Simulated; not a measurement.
## Tc of LaB6 (Pm-3m) from its phonons

Aim: the phonon-mediated transition temperature of LaB6 (Pm-3m) at ambient pressure, over a range of μ*. The cell shown first is a relaxed one, from steps not shown here.

Main program and level: unnamed code; DFT PBE, scalar-relativistic, plane waves, PseudoDojo norm-conserving pseudopotentials, in the first sound run; inputs show where later runs differ.

## (1) The cell after earlier relaxation steps

Symmetry: Pm-3m, No. 221, cubic system. Conventional cell: a = 4.153 Å, b = 4.153 Å, c = 4.153 Å, α = 90.00°, β = 90.00°, γ = 90.00°. Nearest to La lie 24 B at 3.05 Å. Nearest to B lie 6 B at 1.66 to 2.49 Å and 4 La at 3.05 Å. Farther neighbours are not listed.

## (2) Coupling and resistivity: PseudoDojo files

The run that gives the couplings also evaluates McMillan's and Allen and Dynes's formulas and, where asked, the Eliashberg equations, over a range of μ*.

input.yaml

```yaml
crystal:
  lattice:
    - [4.1530735041, 0.0, 0.0]
    - [0.0, 4.1530735041, 0.0]
    - [0.0, 0.0, 4.1530735041]
  atoms:
    - { symbol: La, position: [0.0, 0.0, 0.0] }
    - { symbol: B, position: [0.1997954306, 0.5, 0.5] }
    - { symbol: B, position: [0.5, 0.1997954306, 0.5] }
    - { symbol: B, position: [0.8002045694, 0.5, 0.5] }
    - { symbol: B, position: [0.5, 0.8002045694, 0.5] }
    - { symbol: B, position: [0.5, 0.5, 0.1997954306] }
    - { symbol: B, position: [0.5, 0.5, 0.8002045694] }
kpoints:
  mp_grid: { grid: [6, 6, 6] }
hamiltonian:
  xc: pbe
  pseudopotentials: { kind: nc, accuracy: standard }
scf:
  occupations: { method: methfessel_paxton, width: 0.2 }
output:
  eigenvalues: true
phonons:
  method: dfpt
  qmesh: [2, 2, 2]
  temperatures: { t_max: 1000, t_step: 50 }
  qpath:
    path:
      - [[0.0, 0.0, 0.0], [0.0, 0.5, 0.0], [0.5, 0.5, 0.0], [0.0, 0.0, 0.0], [0.5, 0.5, 0.5], [0.0, 0.5, 0.0]]
      - [[0.5, 0.5, 0.5], [0.5, 0.5, 0.0]]
    npoints: 10
  electrical_resistivity:
    mesh: [8, 8, 8]
    temperatures: [20.0, 50.0, 80.0, 100.0, 150.0, 200.0, 273.0, 300.0, 400.0, 500.0, 600.0, 800.0]
  superconductivity: { mesh: [8, 8, 8], eliashberg_equations: false }
```

The run is started by

```console
$ dft run input.yaml --threads 8 --pin off --max-ram 20480MiB --backend cpu --events-out ev --progress --plain --runs-dir out
```

Numbers of over 12 decimals in the logs are rounded to 6 here.

What it wrote:

```text
Engine: dft, aarch64-unknown-linux-gnu
Pseudopotentials: kind: nc
Pseudopotential: La, nc, valence charge 11, recommended cutoff 1496.626244 eV (normal), La.nc.paw (PseudoDojo's, or run here from an input of PseudoDojo's; its table is named by hamiltonian.pseudopotentials.accuracy)
Pseudopotential: B, nc, valence charge 3, recommended cutoff 1034.032677 eV (normal), B.nc.paw (PseudoDojo's, or run here from an input of PseudoDojo's; its table is named by hamiltonian.pseudopotentials.accuracy)
Functional definition: PBE
  parameter kappa = 0.804
  parameter beta = 0.066725
  exchange = pbe_x(kappa = kappa, mu = beta*pi^2/3)
  correlation = pbe_c(beta = beta)
Crystal: 7 atoms, lattice volume = 71.632 Å³
Basis set: ecut = 1496.626244 eV, 9435 PW (Γ), exchange–correlation on 108×108×108 points (8 copies of the dense FFT grid, shifted against one another)
Bands: 22, of which v1, the nominal top of the filled ones, is band 15 counted from 1 (14 counted from 0)
Symmetry: 48 space group operations
k-points: 20 of 216
Non-local potential: La, projectors of the file, l = 0: 2, l = 1: 2, l = 2: 2, l = 3: 2
Non-local potential: B, projectors of the file, l = 0: 2, l = 1: 2
Initial density: superposition of atomic densities (chi_scale 0.1, normalization cell, long waves kept (reshape's long-wave potential 0.00 eV rms))
Initial wavefunctions: pseudopotential atomic-orbital guess
Functional: x = pbe(κ = 0.804, μ = 0.219515), c = pbe(β = 0.066725)
SCF iter   1: F=—  HF=-1441.577878 eV  |F-HF|=—  |Δ(HF+E_count)|=         —  Δρ=7.07e-2  dr2=6.86e0  ethr=3.10e-3  ⟨swp⟩=21.2  Hψ=5306  notcnv=0  defer=1
preconditioner: auto → Kerker (q_TF=auto, 2.347 Å⁻¹)  [metal: Δε(μ)=0.036 eV  Ē_g=11.523 eV  σ=0.200 eV  W_gap=0.15  n_scr=18 (ndim 8)  ℏωp=22.8 eV  f_vac=0.000  D(μ)=1.11/eV (n_scr^D=6)]
SCF iter   2: F=—  HF=-1440.146533 eV  |F-HF|=—  |Δ(HF+E_count)|=    1.43e0  S|Δr|=    0.00e0  Δρ=4.09e-2  dr2=2.50e0  ethr=3.10e-3  ⟨swp⟩=3.0  Hψ=913  notcnv=0  defer=22
SCF iter   3: F=—  HF=-1439.361073 eV  |F-HF|=—  |Δ(HF+E_count)|=   7.85e-1  S|Δr|=    0.00e0  Δρ=5.80e-3  dr2=1.88e-2  ethr=3.10e-3  ⟨swp⟩=3.6  Hψ=879  notcnv=0  defer=22
SCF iter   4: F=—  HF=-1439.365213 eV  |F-HF|=—  |Δ(HF+E_count)|=   4.14e-3  S|Δr|=    0.00e0  Δρ=1.74e-3  dr2=3.97e-3  ethr=6.48e-5  ⟨swp⟩=2.5  Hψ=899  notcnv=0  defer=27
SCF iter   5: F=—  HF=-1439.364613 eV  |F-HF|=—  |Δ(HF+E_count)|=   6.00e-4  S|Δr|=    0.00e0  Δρ=4.51e-4  dr2=1.72e-4  ethr=1.37e-5  ⟨swp⟩=2.9  Hψ=692  notcnv=0  defer=27
SCF iter   6: F=—  HF=-1439.364682 eV  |F-HF|=—  |Δ(HF+E_count)|=   6.85e-5  S|Δr|=    0.00e0  Δρ=8.14e-5  dr2=3.50e-6  ethr=5.95e-7  ⟨swp⟩=3.0  Hψ=672  notcnv=0  defer=27
SCF iter   7: F=—  HF=-1439.364682 eV  |F-HF|=—  |Δ(HF+E_count)|=   6.91e-7  S|Δr|=    0.00e0  Δρ=1.84e-5  dr2=6.96e-7  ethr=1.21e-8  ⟨swp⟩=2.8  Hψ=723  notcnv=0  defer=27
SCF iter   8: F=—  HF=-1439.364745 eV  |F-HF|=—  |Δ(HF+E_count)|=   6.32e-5  S|Δr|=    0.00e0  Δρ=2.25e-6  dr2=7.13e-9  ethr=2.40e-9  ⟨swp⟩=2.4  Hψ=658  notcnv=0  defer=27
SCF iter   9: F=—  HF=-1439.364745 eV  |F-HF|=—  |Δ(HF+E_count)|=  1.90e-10  S|Δr|=    0.00e0  Δρ=4.25e-7  dr2=2.94e-10  ethr=2.46e-11  ⟨swp⟩=2.6  Hψ=789  notcnv=0  defer=26
SCF iter  10: F=-1439.364745 eV  HF=-1439.364745 eV  |F-HF|=2.27e-13  |Δ(HF+E_count)|=  3.46e-11  S|Δr|=    0.00e0  Δρ=4.73e-8  dr2=2.08e-12  ethr=1.00e-12  ⟨swp⟩=27.2  Hψ=4577  notcnv=0
the search or the solves at the SCF's close seem to have found levels that the self-consistency loop had missed (the run counts 1). By its estimate they hold under 1e-12 electrons; where the run keeps them, the occupations were computed again with them
SCF 1 converged in 10 iterations: F = -1439.364745 eV  dr2 = 2.08e-12
phonons: the bands overlap, so this run is a metal and interpolates without the dipole-dipole term. If the crystal is really an insulator or semiconductor, its LO-TO splitting is missing
NSCF: frozen V_eff on 20 k-points
NSCF: frozen V_eff on 64 k-points
DFPT response loops at q = (0, 0, 0) (fractional): preconditioner auto → Kerker (q_TF=auto, 2.347 Å⁻¹) (partly filled bands, converged f_vac=0.000); β = 1.00, the filter's whole step (`scf.mixing.beta` (0.50) is not read by the response loops under this deck's `scf.mixing.preconditioner`; to damp them name `kerker` or `kerker_dos`, under which they read `scf.mixing.beta`, and type it under 1.00, their step now; both keys bind the ground state too); Broyden in place of MSR1
NSCF: frozen V_eff on 160 k-points
DFPT response loops at q = (0, 0, -0.5) (fractional): mixed as the last ones told, above
NSCF: frozen V_eff on 160 k-points
DFPT response loops at q = (0, -0.5, -0.5) (fractional): mixed as the last ones told, above
NSCF: frozen V_eff on 128 k-points
DFPT response loops at q = (-0.5, -0.5, -0.5) (fractional): mixed as the last ones told, above
SCF iter   1: F=—  HF=-1441.577878 eV  |F-HF|=—  |Δ(HF+E_count)|=         —  Δρ=7.07e-2  dr2=6.86e0  ethr=3.10e-3  ⟨swp⟩=21.2  Hψ=5306  notcnv=0  defer=1
SCF iter   2: F=—  HF=-1440.146533 eV  |F-HF|=—  |Δ(HF+E_count)|=    1.43e0  S|Δr|=    0.00e0  Δρ=4.09e-2  dr2=2.50e0  ethr=3.10e-3  ⟨swp⟩=3.0  Hψ=913  notcnv=0  defer=22
SCF iter   3: F=—  HF=-1439.361073 eV  |F-HF|=—  |Δ(HF+E_count)|=   7.85e-1  S|Δr|=    0.00e0  Δρ=5.80e-3  dr2=1.88e-2  ethr=3.10e-3  ⟨swp⟩=3.6  Hψ=879  notcnv=0  defer=22
SCF iter   4: F=—  HF=-1439.365213 eV  |F-HF|=—  |Δ(HF+E_count)|=   4.14e-3  S|Δr|=    0.00e0  Δρ=1.74e-3  dr2=3.97e-3  ethr=6.48e-5  ⟨swp⟩=2.5  Hψ=899  notcnv=0  defer=27
SCF iter   5: F=—  HF=-1439.364613 eV  |F-HF|=—  |Δ(HF+E_count)|=   6.00e-4  S|Δr|=    0.00e0  Δρ=4.51e-4  dr2=1.72e-4  ethr=1.37e-5  ⟨swp⟩=2.9  Hψ=692  notcnv=0  defer=27
SCF iter   6: F=—  HF=-1439.364682 eV  |F-HF|=—  |Δ(HF+E_count)|=   6.85e-5  S|Δr|=    0.00e0  Δρ=8.14e-5  dr2=3.50e-6  ethr=5.95e-7  ⟨swp⟩=3.0  Hψ=672  notcnv=0  defer=27
SCF iter   7: F=—  HF=-1439.364682 eV  |F-HF|=—  |Δ(HF+E_count)|=   6.91e-7  S|Δr|=    0.00e0  Δρ=1.84e-5  dr2=6.96e-7  ethr=1.21e-8  ⟨swp⟩=2.8  Hψ=723  notcnv=0  defer=27
SCF iter   8: F=—  HF=-1439.364745 eV  |F-HF|=—  |Δ(HF+E_count)|=   6.32e-5  S|Δr|=    0.00e0  Δρ=2.25e-6  dr2=7.13e-9  ethr=2.40e-9  ⟨swp⟩=2.4  Hψ=658  notcnv=0  defer=27
SCF iter   9: F=—  HF=-1439.364745 eV  |F-HF|=—  |Δ(HF+E_count)|=  1.90e-10  S|Δr|=    0.00e0  Δρ=4.25e-7  dr2=2.94e-10  ethr=2.46e-11  ⟨swp⟩=2.6  Hψ=789  notcnv=0  defer=26
SCF iter  10: F=-1439.364745 eV  HF=-1439.364745 eV  |F-HF|=2.27e-13  |Δ(HF+E_count)|=  3.46e-11  S|Δr|=    0.00e0  Δρ=4.75e-8  dr2=2.16e-12  ethr=1.00e-12  ⟨swp⟩=3.0  Hψ=1574  notcnv=0
SCF 2 converged in 10 iterations: F = -1439.364745 eV  dr2 = 2.16e-12
[...]
273.00      1.2077e1              no      1.2077e1      1.2077e1      1.2077e1        1.2792e1          1.1670e1
    300.00      1.3861e1              no      1.3861e1      1.3861e1      1.3861e1        1.4623e1          1.3399e1
    400.00      2.0585e1              no      2.0585e1      2.0585e1      2.0585e1        2.1410e1          1.9913e1
    500.00      2.7074e1              no      2.7074e1      2.7074e1      2.7074e1        2.7918e1          2.6178e1
    600.00      3.3119e1              no      3.3119e1      3.3119e1      3.3119e1        3.4039e1          3.1990e1
    800.00      4.4017e1              no      4.4017e1      4.4017e1      4.4017e1        4.5263e1          4.2405e1
  mean free path at 20 K (of a tensor a third of its trace): 27158 nm by what each carries, 21254 by the Fermi surface alone
  Hall coefficient in a weak field at 20 K (a third of the trace): -4.337e-10 m³/C (as a tensor it moves by 17.6 % between the two finest meshes); by each state's relaxation time: -4.361e-10 m³/C; by a constant relaxation time: -3.683e-10 m³/C
  mean free path at 50 K (of a tensor a third of its trace): 390 nm by what each carries, 325 by the Fermi surface alone
  Hall coefficient in a weak field at 50 K (a third of the trace): -4.019e-10 m³/C (as a tensor it moves by 17.6 % between the two finest meshes); by each state's relaxation time: -4.042e-10 m³/C; by a constant relaxation time: -3.705e-10 m³/C
  mean free path at 80 K (of a tensor a third of its trace): 133 nm by what each carries, 119 by the Fermi surface alone
  Hall coefficient in a weak field at 80 K (a third of the trace): -3.707e-10 m³/C (as a tensor it moves by 18.1 % between the two finest meshes); by each state's relaxation time: -3.808e-10 m³/C; by a constant relaxation time: -3.719e-10 m³/C
  mean free path at 100 K (of a tensor a third of its trace): 91.3 nm by what each carries, 82.7 by the Fermi surface alone
  Hall coefficient in a weak field at 100 K (a third of the trace): -3.648e-10 m³/C (as a tensor it moves by 18.2 % between the two finest meshes); by each state's relaxation time: -3.759e-10 m³/C; by a constant relaxation time: -3.725e-10 m³/C
  mean free path at 150 K (of a tensor a third of its trace): 50.0 nm by what each carries, 45.4 by the Fermi surface alone
  Hall coefficient in a weak field at 150 K (a third of the trace): -3.643e-10 m³/C (as a tensor it moves by 18.1 % between the two finest meshes); by each state's relaxation time: -3.749e-10 m³/C; by a constant relaxation time: -3.732e-10 m³/C
  mean free path at 200 K (of a tensor a third of its trace): 32.7 nm by what each carries, 29.5 by the Fermi surface alone
  Hall coefficient in a weak field at 200 K (a third of the trace): -3.674e-10 m³/C (as a tensor it moves by 18.1 % between the two finest meshes); by each state's relaxation time: -3.768e-10 m³/C; by a constant relaxation time: -3.732e-10 m³/C
  mean free path at 273 K (of a tensor a third of its trace): 20.6 nm by what each carries, 18.5 by the Fermi surface alone
  Hall coefficient in a weak field at 273 K (a third of the trace): -3.702e-10 m³/C (as a tensor it moves by 18.3 % between the two finest meshes); by each state's relaxation time: -3.784e-10 m³/C; by a constant relaxation time: -3.726e-10 m³/C
  mean free path at 300 K (of a tensor a third of its trace): 17.9 nm by what each carries, 16.1 by the Fermi surface alone
  Hall coefficient in a weak field at 300 K (a third of the trace): -3.706e-10 m³/C (as a tensor it moves by 18.6 % between the two finest meshes); by each state's relaxation time: -3.785e-10 m³/C; by a constant relaxation time: -3.723e-10 m³/C
  mean free path at 400 K (of a tensor a third of its trace): 12.0 nm by what each carries, 10.8 by the Fermi surface alone
  Hall coefficient in a weak field at 400 K (a third of the trace): -3.709e-10 m³/C (as a tensor it moves by 20.4 % between the two finest meshes); by each state's relaxation time: -3.780e-10 m³/C; by a constant relaxation time: -3.716e-10 m³/C
  mean free path at 500 K (of a tensor a third of its trace): 9.11 nm by what each carries, 8.24 by the Fermi surface alone
  Hall coefficient in a weak field at 500 K (a third of the trace): -3.710e-10 m³/C (as a tensor it moves by 23.4 % between the two finest meshes); by each state's relaxation time: -3.783e-10 m³/C; by a constant relaxation time: -3.716e-10 m³/C
  mean free path at 600 K (of a tensor a third of its trace): 7.43 nm by what each carries, 6.73 by the Fermi surface alone
  Hall coefficient in a weak field at 600 K (a third of the trace): -3.722e-10 m³/C (as a tensor it moves by 27.7 % between the two finest meshes); by each state's relaxation time: -3.801e-10 m³/C; by a constant relaxation time: -3.722e-10 m³/C
  mean free path at 800 K (of a tensor a third of its trace): 5.58 nm by what each carries, 5.07 by the Fermi surface alone
  Hall coefficient in a weak field at 800 K (a third of the trace): -3.765e-10 m³/C (as a tensor it moves by 38.0 % between the two finest meshes); by each state's relaxation time: -3.865e-10 m³/C; by a constant relaxation time: -3.746e-10 m³/C
  the resistivity times a path that all electrons share, by the Fermi surface of the deck's mesh alone (a third of the trace): 2.230e-15 Ω·m²
  not converged in the mesh (λ; λ_tr; the resistivity at 20 K by 183.61 %; the resistivity at 50 K by 206.57 %; the resistivity at 80 K by 206.95 %; the resistivity at 100 K by 205.02 %; the resistivity at 150 K by 195.68 %; the resistivity at 200 K by 184.24 %; the resistivity at 273 K by 170.47 %; the resistivity at 300 K by 166.57 %; the resistivity at 400 K by 156.47 %; the resistivity at 500 K by 150.19 %; the r [...]
  vibrations of 8 cells: unjudged by the run; compare a larger repeat
  the changes of the potential over all sites missed a rigid shift's by 0.00 % (the site terms' by 0.00 %)
  at the force constants' own smearing the fine mesh and the k-points of their solves give squared frequencies that differ by 6.3 % of the larger at the most, at (0, 0, -0.5)
--- Superconductivity: potentials and phonons of a 2×2×2 supercell ---
  pairing by harmonic phonons, in the closed forms alone; spin fluctuations are left out, and so is spin–orbit coupling
           mesh         λ    ħω_log (meV)  μ* declared at (meV)
          8×8×8    0.2324          27.941               58.562
          4×4×4    0.5004          27.714               57.289
  λ by the species' shares of the modes' patterns: La 0.1279, B 0.1045
  transition temperature on the deck's mesh (K), isotropic and anisotropic, restricted to the Fermi surface (FSR) and over the full bandwidth (FBW), and the last with the density of states resolved in a narrower window:
        μ*   McMillan   Allen–Dynes      iso. FSR      iso. FBW    aniso. FSR    aniso. FBW  narrow window
      0.08      0.030         0.031             -             -             -             -              -
      0.10      0.005         0.005             -             -             -             -              -
      0.12      0.000         0.000             -             -             -             -              -
      0.13      0.000         0.000             -             -             -             -              -
      0.14      0.000         0.000             -             -             -             -              -
      0.16      0.000         0.000             -             -             -             -              -
      0.20      0.000         0.000             -             -             -             -              -
  not judged without the Eliashberg equations: between neighbouring meshes, the two finest first, λ moves by 115.29 %
  vibrations of 8 cells: unjudged by the run; compare a larger repeat
  the changes of the potential over all sites missed a rigid shift's by 0.00 % (the site terms' by 0.00 %)
  at the force constants' own smearing the fine mesh and the k-points of their solves give squared frequencies that differ by 6.3 % of the larger at the most, at (0, 0, -0.5)
[key lines of the parts left out:]
SCF converged after 10 iterations
Free energy (F): -1439.364745 eV
Fermi energy:    12.246573 eV
```

The job ended after 6.9 min (8 threads of Arm Neoverse V2, shared host; peak memory 6.2 GiB).

Numbers from this step:

```
volume per atom                                                                : 10.23 Å³/atom
metallic on mesh                                                               : yes
gap on the k-mesh                                                              : 0 eV
zero point energy                                                              : 0.7705 eV/cell
share of imaginary modes in the plain interpolation between solved wavevectors : 0
highest frequency, solved or plainly interpolated                              : 1255 cm⁻¹
Debye temperature (second moment)                                              : 1252 K
resistivity at 300 K                                                           : 13.86 μΩ cm
coupling constant λ                                                            : 0.2324
density of states at the Fermi level                                           : 0.4814 states/eV a spin and cell
log mean phonon energy ħω_log                                                  : 27.94 meV
transport coupling constant λ_tr                                               : 0.2616, 0.2616, 0.2616 (xx, yy, zz)
Drude plasma energy                                                            : 4.35, 4.35, 4.35 eV (xx, yy, zz)
resistivity times mean free path                                               : 22.3, 22.3, 22.3 × 10⁻¹⁶ Ω m² (xx, yy, zz)
second-moment phonon energy ħω₂                                                : 58.56 meV
```

An empty cell: under 1 mK by a formula, or no transition down to the floor of the Eliashberg search. Transition temperatures:

| μ* | McMillan Tc (K) | Allen–Dynes Tc (K) |
| --- | --- | --- |
| 0.08 | 0.0303 | 0.0305 |
| 0.1 | 0.00519 | 0.00523 |
| 0.12 | - | - |
| 0.13 | - | - |
| 0.14 | - | - |
| 0.16 | - | - |
| 0.2 | - | - |

[end of part 1 of 3]

[Logs are printed without paths, hosts, clocks, repeated set-up lines and the standing remarks that a program may print on its own settings, such as how far it seeks lower states.]

[Hosts, paths, dates, database ids (printed as entryN), source tags and the programs' standing remarks are cut or masked in the printed files.]
